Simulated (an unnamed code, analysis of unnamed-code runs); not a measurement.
# The hydrogen on a lattice site H_P in BP (F-43m) at charge 0, part 2 of 2

One charge state (0) of a hydrogen on a lattice site in BP (F-43m), run in a cell of 54 host atoms with 1 P taken out and 1 H put in.

unnamed code; plane-wave PAW DFT, PBE; relaxation and single points of a defect supercell.

So far. Step 2 (Geometry, PBE): Among the atoms that came to bonding distance: B33–H10 1.17 Å (from 1.97).

### 3. Single point on the relaxed structure

Level of this step: plane-wave PAW DFT, PBE; single point of a neutral defect supercell on the structure relaxed with PBE; PAW set soft_1 (unnamed code).

The relaxed structure is kept and the sampling changed to a 2×2×2 shifted mesh. This run also reports how far each state near the gap is spread.

The sampling is now a 2×2×2 shifted mesh.

Contents of q0.point/input.yaml:

```yaml
crystal:
  checkpoint: "../q0.relax_smeared.run"
  host: checkpoint
basis:
  ecutwfc: 420
  xc_grid: 2
hamiltonian:
  xc: pbe
  pseudopotentials: { kind: paw, paw: { folder: soft_1 } }
kpoints:
  mp_grid: { grid: [2, 2, 2], shift: [0.5, 0.5, 0.5] }
scf:
  occupations: { method: fermi_dirac, width: 0.01 }
  max_iter: 80
output:
  forces: true
  eigenvalues: true
  charged_corrections:
    epsilon: 9.31
    static_epsilon: 9.42
    defect_position: [0.25, 0.583333, 0.583333]
  eigenstates: { localisation: true }
  populations: true
  band_densities: [{ bands: [v1, v1] }, { bands: [c1, c1] }]
  write_density: true
  write_potential: true
  volumetric_format: npy
checkpoint:
  read: "../q0.relax_smeared.run"
  write: "../q0.point.run"
  compress: false
  write_wavefunctions: false
  write_every: 100000
```

Run with:

```bash
> dft run input.yaml --threads 4 --pin off --max-ram 7536MiB --backend cpu --events-out ev --progress --plain --runs-dir out
```

Numbers of over 12 decimals in the logs are rounded to 6 here.

Output:

```text
[...]
crystal.checkpoint: the structure is that of <dir>, a `relax` run, at its step 9: its result, under pbe at a charge of 0 e; 54 atoms read, 0 with a starting moment; crystal.structure_sha256 for this input is
[...]
Crystal: 54 atoms, lattice volume = 635.029 Å³
Basis set: ecut = 420 eV, 12339 PW (Γ), exchange–correlation on 144×144×144 points (8 copies of the dense FFT grid, shifted against one another)
Bands: 160, of which v1, the nominal top of the filled ones, is band 106 counted from 1 (105 counted from 0)
Symmetry: 1 space group operations
[...]
k-points: 4 of 8 (time reversal used)
[...]
iter 1 solved again at ethr=1.70e-4 eV; its pass at ethr=3.10e-3 eV (dr2=3.61e-1 eV) is discarded
[...]
SCF iter   6: F=-23891.653274 eV  HF=-23891.653274 eV  |F-HF|=6.62e-8  |Δ(HF+E_count)|=   1.92e-6  Δρ=3.02e-6  dr2=6.73e-8  ethr=4.72e-11  ⟨swp⟩=16.2  Hψ=5374  notcnv=0
SCF 1 converged in 6 iterations: F = -23891.653274 eV  dr2 = 6.73e-8
[...]
SCF converged after 6 iterations
Free energy (F): -23891.653274 eV
[...]
Internal energy: -23891.653274 eV  (E = F + TS)
E sigma→0 (E₀):  -23891.653274 eV
Fermi energy:    9.552844 eV
[...]
--- Forces (eV/Å), atoms counted from 1 ---
  atom   1  B     -0.00620519     0.01600232     0.01824501
  atom   2  P     -0.01995827     0.05928895    -0.00348295
  [... 1 atom left out ...]
  atom   4  P     -0.05071015     0.03063376    -0.08972154
  [... 3 atoms left out ...]
  atom   8  P      0.08813046     0.08756148     0.25749189
  [... 1 atom left out ...]
  atom  10  H      0.38697191     0.38768997    -0.39461036
  [... 3 atoms left out ...]
  atom  14  P     -0.23442386     0.07064987    -0.10544010
  [... 2 atoms left out ...]
  atom  17  B     -0.22709915     0.33452387     0.24239050
  [... 4 atoms left out ...]
  atom  22  P     -0.10089884     0.14193277    -0.09731609
  [... 3 atoms left out ...]
  atom  26  P      0.07080258    -0.23463794    -0.10564635
  [... 2 atoms left out ...]
  atom  29  B      0.33576249    -0.22610323     0.24212022
  [... 3 atoms left out ...]
  atom  33  B     -0.10540875    -0.10486268     0.04369956
  [... 1 atom left out ...]
  atom  35  B     -0.21159857    -0.21324138    -0.34376118
  [... 19 atoms left out ...]
  max |Σ_I F_I| component: 5.72e-5 eV/Å
--- Band table (eV) ---
[...]
[... further k-points left out ...]
--- Löwdin populations: 54 sites ---
  site symbol       q [e]
     0      B      3.6279
     1      P      4.3103
  [... 1 atom left out ...]
     3      P      4.2834
  [... 3 atoms left out ...]
     7      P      4.2892
  [... 1 atom left out ...]
     9      H      0.9137
  [... 3 atoms left out ...]
    13      P      4.2883
  [... 2 atoms left out ...]
    16      B      3.5278
  [... 4 atoms left out ...]
    21      P      4.2834
  [... 3 atoms left out ...]
    25      P      4.2884
  [... 2 atoms left out ...]
    28      B      3.5278
  [... 3 atoms left out ...]
    32      B      3.6691
  [... 1 atom left out ...]
    34      B      3.5374
  [... 19 atoms left out ...]
  spilling = 0.008215 (of n_electrons = 212.000000)
--- Band densities, each state counted as filled ---
  window                                       electrons  max residual (eV)  cut levels
  bands: [v1, v1]                               2.000000             3.1e-9           0
  bands: [c1, c1]                               2.000000             2.8e-4           0
```

Elapsed: 32 s, on 4 threads of Arm Neoverse V1, shared host; peak memory 2.1 GiB; 2.1 min of CPU time.

Under PBE at a 2×2×2 shifted mesh the largest force component on this structure is 0.39 eV/Å, so it isn't at rest in these settings.

States next to the filling edge at the first k-point, on the run's own zero (eigenstates.tsv). The participation number counts the atoms that a state is spread over, of 54; bands count from 0.

```csv
spin,band,energy (eV),occupation,participation,largest share on,share
both,100,7.545,2.00,47.7,B31,0.04
both,101,7.611,2.00,45.1,B3,0.03
both,102,7.668,2.00,46.6,B9,0.03
both,103,8.279,2.00,45.5,B5,0.03
both,104,8.341,2.00,46.7,B9,0.03
both,105,9.217,2.00,15.9,B35,0.16
both,106,10.053,0.00,11.8,B35,0.24
both,107,10.315,0.00,19.9,B17,0.14
both,108,10.537,0.00,51.4,P42,0.03
both,109,10.624,0.00,36.8,B17,0.08
both,110,10.647,0.00,48.9,B35,0.04
```

Under PBE at the first k-point of a 2×2×2 shifted mesh, the highest filled state is spread over 16 of 54 atoms, and the lowest empty one, 0.84 eV above it, is spread over 12 of 54 atoms.

Löwdin populations of the atoms near the centre, and their excess over far atoms of the same element, which can also hold differences between inequivalent host sites (the log counts sites from 0):

| atom | distance from the centre (Å) | electrons | excess |
| --- | --- | --- | --- |
| H10 | 0.86 | 0.914 | - |
| B33 | 2.04 | 3.669 | 0.050 |
| B29 | 2.27 | 3.528 | -0.092 |
| B17 | 2.27 | 3.528 | -0.092 |
| B35 | 2.27 | 3.537 | -0.082 |
| P8 | 3.20 | 4.289 | -0.021 |
| P26 | 3.20 | 4.288 | -0.022 |
| P4 | 3.20 | 4.283 | -0.027 |

Smooth density of the highest filled band in the ac plane at fractional y = 0.583, through the centre, with atoms of P and H within 0.45 Å of it.

Values in units of 1e-2 Å⁻³, 13 rows by 16 columns, each cell a mean:
```
0.3 0.3 0.2 0.3 1.2 1.2 0.6 0.2 0.1 0.0 0.2 0.5 0.9 1.1 0.3 0.2
0.1 0.1 0.1 0.1 0.3 0.6 0.3 0.1 0.0 0.0 0.1 0.0 0.1 0.3 0.6 0.2
0.9 1.0 0.7 0.9 0.8 0.7 1.1 0.6 0.1 0.1 0.1 0.1 0.1 0.6 1.0 0.4
3.4 3.4 1.8 1.7 2.9 3.3 1.1 0.7 0.5 0.2 0.6 0.8 0.3 0.4 0.7 0.4
3.3 4.3 2.3 1.4 2.0 4.0 3.9 1.1 0.4 0.4 1.2 2.0 1.4 0.6 0.3 0.4
1.1 1.6 1.1 0.6 0.6 0.9 1.5 1.5 0.6 0.1 0.5 0.8 0.8 0.6 0.2 0.3
0.2 0.2 0.2 0.3 2.3 2.1 0.4 0.3 0.2 0.2 0.4 0.1 0.1 0.1 0.2 0.5
0.3 0.1 0.1 0.2 1.4 3.5 1.4 0.2 0.1 0.1 0.4 0.4 0.1 0.0 0.0 0.3
0.1 0.0 0.1 0.4 0.6 0.8 0.7 0.3 0.3 0.2 0.1 0.1 0.1 0.0 0.0 0.0
0.0 0.0 0.1 0.2 0.3 0.4 0.3 0.2 0.3 0.1 0.1 0.0 0.0 0.0 0.0 0.0
0.0 0.0 0.0 0.4 1.0 0.6 0.2 0.1 0.3 0.7 0.7 0.2 0.0 0.0 0.0 0.1
0.2 0.1 0.1 0.3 0.5 0.6 0.3 0.1 0.1 0.3 0.5 0.5 0.3 0.1 0.0 0.2
0.6 0.3 0.1 0.8 1.6 1.2 0.3 0.1 0.0 0.0 0.2 1.0 1.5 1.1 0.2 0.2
```
Columns run along a (9.6 Å), rows up along c (9.6 Å). Atoms in or near the plane, at fractional coordinates: P at (0.25, 0.25), H at (0.29, 0.47), P at (0.25, 0.92), P at (0.58, 0.25), P at (0.58, 0.58), P at (0.58, 0.92), P at (0.92, 0.25), P at (0.92, 0.58), P at (0.92, 0.92).

Smooth density of the lowest empty band in the ac plane at fractional y = 0.583, through the centre, with atoms of P and H within 0.45 Å of it.

Values in units of 1e-2 Å⁻³, 13 rows by 16 columns, each cell a mean:
```
0.2 0.2 0.3 0.2 0.9 0.9 0.4 0.2 0.1 0.1 0.1 0.3 0.8 1.1 0.3 0.2
0.2 0.1 0.1 0.4 0.3 0.4 0.2 0.1 0.1 0.1 0.1 0.0 0.0 0.2 0.3 0.2
1.2 0.8 0.4 1.0 1.7 0.7 0.8 0.5 0.1 0.2 0.1 0.1 0.1 0.5 0.8 0.2
3.4 3.1 1.0 0.9 3.1 4.8 1.4 0.7 0.4 0.6 0.8 0.6 0.6 0.5 0.9 0.3
2.5 3.8 1.7 0.5 1.2 3.9 4.0 1.1 0.4 1.0 2.3 1.5 1.6 1.7 0.6 0.3
0.7 1.3 1.0 0.3 0.2 0.7 1.4 1.3 0.7 0.3 1.4 1.0 0.7 1.5 0.6 0.2
0.2 0.2 0.3 0.3 0.8 0.7 0.3 0.3 0.2 0.1 0.3 0.2 0.1 0.1 0.2 0.3
0.4 0.1 0.1 0.2 0.6 1.1 0.4 0.2 0.1 0.1 0.4 0.3 0.1 0.0 0.0 0.3
0.2 0.1 0.1 0.2 0.4 0.4 0.3 0.3 0.3 0.1 0.2 0.2 0.1 0.1 0.0 0.1
0.0 0.0 0.1 0.1 0.2 0.3 0.1 0.2 0.3 0.1 0.1 0.1 0.0 0.1 0.0 0.0
0.0 0.0 0.0 0.1 0.4 0.6 0.2 0.0 0.2 0.5 0.4 0.1 0.0 0.0 0.0 0.0
0.1 0.1 0.1 0.3 0.4 0.3 0.2 0.0 0.1 0.3 0.2 0.2 0.2 0.1 0.0 0.1
0.5 0.4 0.1 0.6 1.6 1.3 0.3 0.1 0.1 0.1 0.1 0.7 1.4 0.9 0.1 0.3
```
Columns run along a (9.6 Å), rows up along c (9.6 Å). Atoms in or near the plane, at fractional coordinates: P at (0.25, 0.25), H at (0.29, 0.47), P at (0.25, 0.92), P at (0.58, 0.25), P at (0.58, 0.58), P at (0.58, 0.92), P at (0.92, 0.25), P at (0.92, 0.58), P at (0.92, 0.92).

Electrostatic potential energy in the ac plane at fractional y = 0.583, through the centre, with atoms of P and H within 0.45 Å of it. With pseudopotentials it is smooth inside the atoms' cores, unlike the true potential.

Ten even steps from '_' (-40 eV) to '@' (13 eV), each cell a mean:
```
%%%%%%%%++____::**%%%%%%%%==____..**%%%%%%%%==____::**
##%%@@%%**______::**%%@@%%**..____::**%%@@%%**..____..
++%%@@@@%%==______++%%@@@@%%==______++%%@@@@%%==______
++%%@@@@@@%%++----++%%@@@@@@%%++----**%%@@@@@@%%++--::
%%@@@@@@@@@@@@%%####%%@@@@@@@@%%%%##%%%%@@@@@@@@%%####
%%@@@@@@@@@@@@@@%%%%%%@@@@@@@@@@%%%%%%%%@@@@@@@@@@%%%%
##%%@@@@@@@@@@@@@@%%##%%%%%%%%%%%%##**##%%@@%%%%%%%%##
%%%%@@@@@@@@@@@@@@%%%%%%%%**++++##%%##**%%%%**++++##%%
%%@@@@@@@@@@@@@@@@@@@@%%%%++..__::**%%%%%%%%++..__::**
##@@@@@@@@@@@@@@@@@@@@@@%%++..____::##%%@@%%**..____..
++%%@@@@@@@@@@@@@@@@@@@@@@%%==______++%%@@@@%%==______
++%%@@@@@@@@@@####@@@@@@@@@@%%++::::++%%@@@@@@%%++::::
##%%@@@@@@@@@@%%**%%@@@@@@@@@@%%######%%@@@@@@@@%%####
%%%%@@@@@@@@@@@@%%%%@@@@@@@@@@@@%%%%%%%%@@@@@@@@@@%%%%
**##%%@@%%%%%%@@%%##%%@@@@%%%%%%%%##**##%%@@%%%%%%%%##
****##%%**==++##%%##**%%%%**==++##%%##**##%%**==++##%%
%%%%%%%%++____::**%%%%%%%%++..__::**%%%%%%%%++..__::**
##%%@@%%**______::##%%@@%%**..____::**%%@@%%**..____..
++%%@@@@%%==______++%%@@@@%%==______++%%@@@@%%==______
++%%@@@@@@%%++----++%%@@@@@@%%++----++%%@@@@@@%%++--::
%%%%@@@@@@@@%%%%##%%%%@@@@@@@@%%%%##%%%%@@@@@@@@%%####
%%%%@@@@@@@@@@%%%%%%%%@@@@@@@@@@%%%%%%%%@@@@@@@@@@%%%%
**##%%%%%%%%%%%%##**##%%%%%%%%%%%%##**##%%@@%%%%%%%%##
****##%%**==++##%%****##%%**==++##%%****##%%**==++##%%
```
Columns run along a (9.6 Å; values clipped at the 3rd and 97th percentile), rows up along c (9.6 Å). Atoms in or near the plane, at fractional coordinates: P at (0.25, 0.25), H at (0.29, 0.47), P at (0.25, 0.92), P at (0.58, 0.25), P at (0.58, 0.58), P at (0.58, 0.92), P at (0.92, 0.25), P at (0.92, 0.58), P at (0.92, 0.92).

From the caveats of place-levels on the PBE run of this state at a 2×2×2 shifted mesh, each cut to its opening words:

- charge 0: the far atoms show a dipole or second moment of the defect's charge, for which the correction takes or leaves out 0.125 eV: further moments aren't read, and [...]

### 4. What came out

```
charge                                                                 : 0
total moment                                                           : none, the run has no spin polarisation
energy gained in the first finished relaxation of this state as set up : 4.73 eV, from the randomly displaced start
largest displacement from the ideal sites                              : 0.87 Å
neighbours of H10                                                      : B 1.17, P 2.55, P 2.55, P 2.55, B 2.69, B 2.69, B 2.69 Å
move of H10 off its site                                               : 0.87 Å
highest filled state at the first k-point                              : spread over 16 of 54 atoms
lowest empty state at the first k-point                                : 0.84 eV above it, spread over 12 of 54 atoms
```

What this shows: At charge 0 the cell relaxes by 4.73 eV from its start (a figure that depends in part on that start) in its first finished relaxation; after the last one (PBE) atoms stand up to 0.87 Å from the ideal sites; at the first k-point the highest filled state is spread over 16 of 54 atoms and the lowest empty one lies 0.84 eV above it. place-levels (PBE) holds charge 0 at 0 μB (lowest) and 2 μB (0.50 eV over the lowest), and puts (+1/0) at 0.24 eV above the valence top, with a gap of 1.25 eV. The energy fell by 4.729 eV from the randomly displaced start; against the sites as typed, H10 ends farthest off, by 0.87 Å, once the mean shift is taken out. H10 ends 0.86 Å from where it was put, so the defect's name tells the start alone. Limits: PBE makes the gap too small and tends to spread out bound carriers; force components of up to 0.39 eV/Å remain in a run at the final settings.

[Logs are printed without paths, hosts, clocks, repeated set-up lines and the standing remarks that a program may print on its own settings, such as how far it seeks lower states.]

[Hosts, paths, dates, database ids (printed as entryN), source tags and the programs' standing remarks are cut or masked in the printed files.]

[A defect's name tells the site on which it was built; relaxed atoms can leave that site.]

[For some hosts the program warned that the k-mesh of the response run may be too coarse for force constants and the static dielectric constant; such warnings are not shown here.]
